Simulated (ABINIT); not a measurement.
# In2S3 (R-3c): a self-consistent loop beyond G0W0, cycle by cycle

Aim: iterate the self-energy on In2S3 (R-3c) and follow the gap from cycle to cycle.

Program: ABINIT 10.8.3. Level of theory: PBEsol and many-body steps on it, plane waves. Results are calculated unless marked as measured.

## Step 1: Starting point

The structure is trigonal, space group R-3c (No. 167). The conventional cell has a = 6.561 Å, b = 6.561 Å, c = 17.570 Å, α = 90.00°, β = 90.00°, γ = 120.00°. Nearest to In lie 6 S at 2.51 to 2.75 Å. Nearest to S lie 4 In at 2.51 to 2.75 Å. Farther neighbours and most contacts between anions are not listed.

The cell and positions come from the Crystallography Open Database and are kept as given unless a step says otherwise.

## Step 2: Empty states on the mesh, 2×2×2 mesh, 203 bands

This step: ABINIT 10.8.3; DFT, PBEsol, plane waves, norm-conserving pseudopotentials.

The sums over transitions need many empty states on a uniform mesh; this step solves for them.

File run.abi:

```
acell 3*1.0 Angstrom
rprim 
  3.280500000020 1.893997558088 5.856666666700
  -3.280500000020 1.893997558088 5.856666666700
  0.000000000000 -3.787995116177 5.856666666700
ntypat 2
znucl 49 16
natom 10
typat 1 1 1 1 2 2 2 2 2 2
xred 
  0.355000000000 0.355000000000 0.355000000000
  0.145000000000 0.145000000000 0.145000000000
  0.645000000000 0.645000000000 0.645000000000
  0.855000000000 0.855000000000 0.855000000000
  0.560000000000 0.940000000000 0.250000000000
  0.250000000000 0.560000000000 0.940000000000
  0.940000000000 0.250000000000 0.560000000000
  0.440000000000 0.060000000000 0.750000000000
  0.750000000000 0.440000000000 0.060000000000
  0.060000000000 0.750000000000 0.440000000000
pp_dirpath "pseudos"
pseudos "In.upf, S.upf"
ecut 33
ngkpt 2 2 2
nshiftk 1
shiftk 0 0 0
kptopt 1
chksymbreak 0
iscf -2
irdden 1
istwfk *1
nband 203
nbdbuf 18
tolwfr 1e-09
nstep 60
prtvol 0
indata_prefix "in"
outdata_prefix "out"
tmpdata_prefix "tmp"
```

Command:

```bash
$ OMP_NUM_THREADS=1 mpirun -n 8 abinit run.abi > log
```

Numbers of over 12 decimals in the logs are rounded to 6 here.

The log of the run:

```text
.Version 10.8.3 of ABINIT. v10.8.2 released Aug 2026.

 Symmetries : space group R-3 c (#167); Bravais hR (rhombohedral)
[... echo of the input left out ...]
== DATASET  1 ==================================================================
-   mpi_nproc: 8, omp_nthreads: 1 (-1 if OMP is not activated)
-    --> not optimal distribution: autoparal keyword recommended in input file <--

--- !DatasetInfo
iteration_state: {dtset: 1, }
dimensions: {natom: 10, nkpt: 4, mband: 203, nsppol: 1, nspinor: 1, nspden: 1, mpw: 13350, }
cutoff_energies: {ecut:  33.0, pawecutdg:  -1.0, }
[...]
1.40949    1.43801    1.43801    1.44589    1.46342    1.46377    1.46377    1.46592
   1.47861    1.47861    1.49395    1.49940    1.49941    1.51363    1.51388    1.51414
   1.52832    1.53033    1.54386
 prteigrs : prtvol=0 or 1, do not print more k-points.

== END DATASET(S) ==============================================================
================================================================================

 -outvars: echo values of variables after computation  --------
            nband         203
             nkpt           4
          spgroup         167
 [... the other variables as echoed above ...]

 Calculation completed.
```

The job ended after 1.7 min (8 MPI ranks of AMD EPYC 9R45, shared host; peak memory 1 GiB).

Numbers from this step:

* gap: 0.6218 eV
* k of the valence top: 0.5, 0, 0
* k of the conduction bottom: 0, 0, 0
* least direct gap: 0.6974 eV
* k points computed: 4
* lowest point of the top converged band, above the valence top: 33.75 eV

On this mesh the gap is 0.622 eV.

The density comes from a self-consistent run that is not shown.

## Step 3: Screening, 2×2×2 mesh, 185 bands, screening to 87.1 eV

The RPA dielectric matrix is built and inverted for each q.

This step: RPA screening on PBEsol, plane waves, norm-conserving pseudopotentials.

Changes to run.abi since step 2:

```diff
@@ -28,10 +28,11 @@
 chksymbreak 0
-iscf -2
-irdden 1
 istwfk *1
-nband 203
-nbdbuf 18
-tolwfr 1e-09
-nstep 60
-prtvol 0
+occopt 1
+irdwfk 1
+optdriver 3
+nband 185
+ecuteps 3.2
+inclvkb 2
+awtr 1
+symchi 1
 indata_prefix "in"
```

The log of the run:

```text
.Version 10.8.3 of ABINIT. v10.8.2 released Aug 2026.

 Symmetries : space group R-3 c (#167); Bravais hR (rhombohedral)
[... echo of the input left out ...]
== DATASET  1 ==================================================================
-   mpi_nproc: 8, omp_nthreads: 1 (-1 if OMP is not activated)

--- !DatasetInfo
iteration_state: {dtset: 1, }
dimensions: {natom: 10, nkpt: 4, mband: 185, nsppol: 1, nspinor: 1, nspden: 1, mpw: 13350, }
cutoff_energies: {ecut:  33.0, pawecutdg:  -1.0, }
electrons: {nelect:   1.20000000E+02, charge:   0.00000000E+00, occopt:   1.00000000E+00, tsmear:   1.00000000E-02, }

 SCREENING: Calculation of the susceptibility and dielectric matrices

 Based on a program developped by R.W. Godby, V. Olevano, G. Onida, and L. Reining.
 Incorporated in ABINIT by V. Olevano, G.-M. Rignanese, and M. Torrent.
.Using double precision arithmetic ; gwpc =  8

[... cell and pseudopotentials left out ...]
--------------------------------------------------------------------------------

 ==== K-mesh for the wavefunctions ====
 Number of points in the irreducible wedge :     4
[... list of points left out ...]
 Together with 12 symmetry operations and time-reversal symmetry
 yields     8 points in the full Brillouin Zone.

 ==== Q-mesh for the screening function ====
 Number of points in the irreducible wedge :     4
[... list of points left out ...]
 Together with 12 symmetry operations and time-reversal symmetry
 yields     8 points in the full Brillouin Zone.

 setmesh: FFT mesh size selected  =    48x   48x   48
          total number of points  =       110592

 vcoul_init : cutoff-mode = AUXILIARY_FUNCTION
 q-points for optical limit:   1
     1)      0.000010    0.000020    0.000030

- screening: taking advantage of time-reversal symmetry
- Maximum band index for partially occupied states nbvw = 60
- Remaining bands to be divided among processors   nbcw = 125
- Number of bands treated by each node ~15

 Number of electrons calculated from density =  120.0000; Expected =  120.0000
 average of density, n =  0.081445
 r_s =    1.4311
 omega_plasma =   27.5288 [eV]

 calculating chi0 at frequencies [eV] :
  1    0.000000E+00    0.000000E+00
  2    0.000000E+00    2.752880E+01

--------------------------------------------------------------------------------
  q-point number  1        q = ( 0.000000, 0.000000, 0.000000) [r.l.u.]
--------------------------------------------------------------------------------
[... chi0 elements left out ...]
 For q-point:  0.000010 0.000020 0.000030
  dielectric constant =  41.3187
  dielectric constant without local fields =  43.5634

  Average fulfillment of the sum rule on Im[epsilon] for q-point    1 :     38.35  [%]
[... wings left out ...]
  q-point number  2        q = ( 0.500000, 0.000000, 0.000000) [r.l.u.]
--------------------------------------------------------------------------------
[... chi0 elements left out ...]
  Average fulfillment of the sum rule on Im[epsilon] for q-point    2 :     42.15  [%]

 [... 2 further q-points ...]
```

The job ended after 68 s (8 MPI ranks; peak memory 6.4 GiB).

This step gave:

```
ε∞ with local fields, on this mesh, along the program's q direction : 41.32
the same without local fields                                       : 43.56
plasma frequency                                                    : 27.53 eV
plane waves in the screening matrix                                 : 405
```

Local fields lower ε∞ by 5 %. On a Γ-centred mesh this coarse the value itself is usually too large, while a short band sum pulls it down.

## Step 4: G0W0

The self-energy is evaluated for the states that the input lists, and the levels follow from it, in one-shot runs by the linearised quasiparticle equation.

This step: G0W0 on PBEsol, plane waves, norm-conserving pseudopotentials.

Changes to run.abi since step 3:

```diff
@@ -31,8 +31,17 @@
 irdwfk 1
-optdriver 3
+optdriver 4
 nband 185
+gwcalctyp 0
+ecutsigx 33
+symsigma 1
+nkptgw 2
+kptgw 
+  0.5000000000 0.0000000000 0.0000000000
+  0.0000000000 0.0000000000 0.0000000000
+bdgw 
+  59 62
+  59 62
 ecuteps 3.2
-inclvkb 2
-awtr 1
-symchi 1
+irdscr 1
+ppmodel 1
 indata_prefix "in"
```

The log of the run:

```text
.Version 10.8.3 of ABINIT. v10.8.2 released Aug 2026.

 Symmetries : space group R-3 c (#167); Bravais hR (rhombohedral)
[... echo of the input left out ...]
== DATASET  1 ==================================================================
-   mpi_nproc: 8, omp_nthreads: 1 (-1 if OMP is not activated)

--- !DatasetInfo
iteration_state: {dtset: 1, }
dimensions: {natom: 10, nkpt: 4, mband: 185, nsppol: 1, nspinor: 1, nspden: 1, mpw: 13350, }
cutoff_energies: {ecut:  33.0, pawecutdg:  -1.0, }
electrons: {nelect:   1.20000000E+02, charge:   0.00000000E+00, occopt:   1.00000000E+00, tsmear:   1.00000000E-02, }

 SIGMA: Calculation of the GW corrections

 Based on a program developped by R.W. Godby, V. Olevano, G. Onida, and L. Reining.
 Incorporated in ABINIT by V. Olevano, G.-M. Rignanese, and M. Torrent.
.Using double precision arithmetic ; gwpc =  8

[... cell and pseudopotentials left out ...]
--------------------------------------------------------------------------------

 ==== K-mesh for the wavefunctions ====
 Number of points in the irreducible wedge :     4
[... list of points left out ...]
 Together with 12 symmetry operations and time-reversal symmetry
 yields     8 points in the full Brillouin Zone.

 ==== Q-mesh for screening function ====
 Number of points in the irreducible wedge :     4
[... list of points left out ...]
 Together with 12 symmetry operations and time-reversal symmetry
 yields     8 points in the full Brillouin Zone.

 vcoul_init : cutoff-mode = AUXILIARY_FUNCTION
 q-points for optical limit:   1
     1)      0.000010    0.000020    0.000030
 setmesh: FFT mesh size selected  =    72x   72x   72
          total number of points  =       373248

 Number of electrons calculated from density =  120.0000; Expected =  120.0000
 average of density, n =  0.081445
 r_s =    1.4311
 omega_plasma =   27.5288 [eV]

 === KS Band Gaps ===
  >>>> For spin  1
   Minimum direct gap =   0.6976 [eV], located at k-point      :   0.0000  0.0000  0.0000
   Fundamental gap    =   0.6219 [eV], Top of valence bands at :   0.5000  0.0000  0.0000
                                       Bottom of conduction at :   0.0000  0.0000  0.0000
 SIGMA fundamental parameters:
 PLASMON POLE MODEL  1
 number of plane-waves for SigmaX                13277
 number of plane-waves for SigmaC and W            405
 number of plane-waves for wavefunctions         13277
 number of bands                                   185
 number of independent spin polarizations            1
 number of spinorial components                      1
 number of k-points in IBZ                           4
 number of q-points in IBZ                           4
 number of symmetry operations                      12
 number of k-points in BZ                            8
 number of q-points in BZ                            8
 number of frequencies for dSigma/dE                 9
 frequency step for dSigma/dE [eV]                0.25
 number of omega for Sigma on real axis              0
 max omega for Sigma on real axis  [eV]           0.00
 zcut for avoiding poles [eV]                     0.10

 EPSILON^-1 parameters (SCR file):
 dimension of the eps^-1 matrix on file            405
 dimension of the eps^-1 matrix used               405
 number of plane-waves for wavefunctions         13277
 number of bands                                   185
 number of q-points in IBZ                           4
 number of frequencies                               2
 number of real frequencies                          1
 number of imag frequencies                          1

 matrix elements of self-energy operator (all in [eV])

 Perturbative Calculation

--- !SelfEnergy_ee
iteration_state: {dtset: 1, }
kpoint     : [   0.500,    0.000,    0.000, ]
spin       : 1
KS_gap     :    2.403
QP_gap     :    3.222
Delta_QP_KS:    0.819
data: !SigmaeeData |
     Band     E0 <VxcDFT>   SigX SigC(E0)      Z dSigC/dE  Sig(E)    E-E0       E
       59   4.609 -13.432 -15.824   2.540   0.774  -0.292 -13.318   0.114   4.723
       60   4.609 -13.432 -15.824   2.540   0.774  -0.292 -13.318   0.114   4.723
       61   7.012 -12.716  -8.745  -2.804   0.799  -0.251 -11.783   0.933   7.945
       62   7.012 -12.716  -8.745  -2.804   0.799  -0.251 -11.783   0.933   7.945

--- !SelfEnergy_ee
iteration_state: {dtset: 1, }
kpoint     : [   0.000,    0.000,    0.000, ]
spin       : 1
KS_gap     :    0.698
QP_gap     :    1.720
Delta_QP_KS:    1.023
data: !SigmaeeData |
     Band     E0 <VxcDFT>   SigX SigC(E0)      Z dSigC/dE  Sig(E)    E-E0       E
       59   4.533 -13.218 -15.668   2.582   0.773  -0.294 -13.116   0.102   4.636
       60   4.533 -13.218 -15.668   2.582   0.773  -0.294 -13.116   0.102   4.636
       61   5.231 -13.694  -9.497  -2.797   0.804  -0.244 -12.569   1.125   6.356
       62   6.999 -12.982  -9.267  -2.592   0.793  -0.261 -12.091   0.890   7.889

== END DATASET(S) ==============================================================
================================================================================

 -outvars: echo values of variables after computation  --------
           etotal      0.0000000000E+00
            nband         185
             nkpt           4
          spgroup         167
 [... the other variables as echoed above ...]

 Calculation completed.
```

Elapsed: 9.9 s, on 8 MPI ranks; peak memory 3.4 GiB.

This step gave:

- G0W0 gap on the points computed: 1.633 eV
- starting gap on the mesh: 0.6218 eV
- k of the valence top: 0.5, 0, 0
- k of the conduction bottom: 0, 0, 0
- Z at the valence top: 0.774
- Z at the conduction bottom: 0.804
- least direct G0W0 gap on the computed points: 1.720 eV

The gap on the mesh goes from 0.62 eV to 1.63 eV, a correction of +1.01 eV.

## Step 5: QSGW, cycle 1

This step: QSGW on PBEsol, plane waves, norm-conserving pseudopotentials.

Changes to run.abi since step 4:

```diff
@@ -33,12 +33,16 @@
 nband 185
-gwcalctyp 0
+gwcalctyp 28
 ecutsigx 33
-symsigma 1
-nkptgw 2
+symsigma 0
+nkptgw 4
 kptgw 
+  0.0000000000 0.0000000000 0.0000000000
   0.5000000000 0.0000000000 0.0000000000
-  0.0000000000 0.0000000000 0.0000000000
+  0.5000000000 0.5000000000 0.0000000000
+  0.5000000000 0.5000000000 0.5000000000
 bdgw 
-  59 62
-  59 62
+  43 70
+  43 70
+  43 70
+  43 70
 ecuteps 3.2
@@ -46,2 +50,3 @@
 ppmodel 1
+rhoqpmix 0.3
 indata_prefix "in"
```

The log of the run:

```text
.Version 10.8.3 of ABINIT. v10.8.2 released Aug 2026.

 Symmetries : space group R-3 c (#167); Bravais hR (rhombohedral)
[... echo of the input left out ...]
== DATASET  1 ==================================================================
-   mpi_nproc: 8, omp_nthreads: 1 (-1 if OMP is not activated)

--- !DatasetInfo
iteration_state: {dtset: 1, }
dimensions: {natom: 10, nkpt: 4, mband: 185, nsppol: 1, nspinor: 1, nspden: 1, mpw: 13350, }
cutoff_energies: {ecut:  33.0, pawecutdg:  -1.0, }
electrons: {nelect:   1.20000000E+02, charge:   0.00000000E+00, occopt:   1.00000000E+00, tsmear:   1.00000000E-02, }

 SIGMA: Calculation of the GW corrections

 Based on a program developped by R.W. Godby, V. Olevano, G. Onida, and L. Reining.
 Incorporated in ABINIT by V. Olevano, G.-M. Rignanese, and M. Torrent.
.Using double precision arithmetic ; gwpc =  8

[... cell and pseudopotentials left out ...]
--------------------------------------------------------------------------------

 ==== K-mesh for the wavefunctions ====
 Number of points in the irreducible wedge :     4
[... list of points left out ...]
 Together with 12 symmetry operations and time-reversal symmetry
 yields     8 points in the full Brillouin Zone.

 ==== Q-mesh for screening function ====
 Number of points in the irreducible wedge :     4
[... list of points left out ...]
 Together with 12 symmetry operations and time-reversal symmetry
 yields     8 points in the full Brillouin Zone.

 vcoul_init : cutoff-mode = AUXILIARY_FUNCTION
 q-points for optical limit:   1
     1)      0.000010    0.000020    0.000030
 setmesh: FFT mesh size selected  =    72x   72x   72
          total number of points  =       373248

 Number of electrons calculated from density =  120.0000; Expected =  120.0000
[...]
--- !SelfEnergy_ee
iteration_state: {dtset: 1, }
kpoint     : [   0.500,    0.500,    0.000, ]
spin       : 1
KS_gap     :    2.759
QP_gap     :    3.827
Delta_QP_KS:    1.068
data: !SigmaeeData |
     Band     E_DFT   <VxcDFT>   E(N-1)  <Hhartree>   SigX  SigC[E(N-1)]    Z     dSigC/dE  Sig[E(N)]  DeltaE  E(N)_pert E(N)_diago
[...]
--- !SelfEnergy_ee
iteration_state: {dtset: 1, }
kpoint     : [   0.500,    0.500,    0.500, ]
spin       : 1
KS_gap     :    2.360
QP_gap     :    3.440
Delta_QP_KS:    1.080
data: !SigmaeeData |
     Band     E_DFT   <VxcDFT>   E(N-1)  <Hhartree>   SigX  SigC[E(N-1)]    Z     dSigC/dE  Sig[E(N)]  DeltaE  E(N)_pert E(N)_diago
[...]
69    10.860   -12.082    10.860    22.942    -6.936    -3.769     1.000     0.000   -10.705     1.376    12.236    12.238
       70    10.860   -12.082    10.860    22.942    -6.936    -3.769     1.000     0.000   -10.706     1.376    12.236    12.239

 New Fermi energy :        2.091027E-01 Ha ,    5.689973E+00 eV

 === QP Band Gaps ===
  >>>> For spin  1
   Minimum direct gap =   1.9589 [eV], located at k-point      :   0.0000  0.0000  0.0000
   Fundamental gap    =   1.8711 [eV], Top of valence bands at :   0.5000  0.0000  0.0000
                                       Bottom of conduction at :   0.0000  0.0000  0.0000

 writing QP data on file : out_QPS

 Convergence of QP corrections
 >>>>> For spin  1 <<<<<
.  kptgw no:  1; Maximum DeltaE = (  -0.000   0.000) for band index: 24
.  kptgw no:  2; Maximum DeltaE = (  -0.109   0.001) for band index: 21
.  kptgw no:  3; Maximum DeltaE = (   0.003   0.001) for band index: 22
.  kptgw no:  4; Maximum DeltaE = (   0.040   0.000) for band index: 27

== END DATASET(S) ==============================================================
================================================================================

 -outvars: echo values of variables after computation  --------
           etotal      0.0000000000E+00
            nband         185
             nkpt           4
          spgroup         167
 [... the other variables as echoed above ...]

 Calculation completed.
```

Wall time 77 s (8 MPI ranks); peak memory 9.2 GiB.

This step gave:

| Quantity | Value |
| --- | --- |
| quasiparticle gap on the mesh | 1.872 eV |
| gap of the density functional on the mesh | 0.6218 eV |
| k of the valence top | 0.5, 0, 0 |
| k of the conduction bottom | 0, 0, 0 |
| Z at the valence top | 1 |
| Z at the conduction bottom | 1 |
| least direct quasiparticle gap on the computed points | 1.959 eV |

Against G0W0 in ABINIT (2×2×2 mesh, 185 bands, screening to 87.1 eV, Godby-Needs plasmon pole), the gap moves by +0.239 eV.

[end of part 1 of 4]

[Paths, hosts, dates, memory and timing lines, banners, echoed tables and standing remarks are left out of the program output.]

[Logs are printed without paths, hosts, clocks, repeated set-up lines and the standing remarks that a program may print on its own settings, such as how far it seeks lower states.]

[Runs of the session that timed out or met a known fault of the program may be left out.]

[Hosts, paths, dates, database ids (printed as entryN), source tags and the programs' standing remarks are cut or masked in the printed files.]

[G0W0 gaps are taken among the corrected bands and points alone; a level outside them can change the order at an edge.]

[Where the unnamed code stands beside ABINIT at settings called matched, ABINIT's density can come from a denser mesh and the files from another edition; pairs whose starting gaps differed by over 0.03 eV were left out, so agreement reads better than it is.]
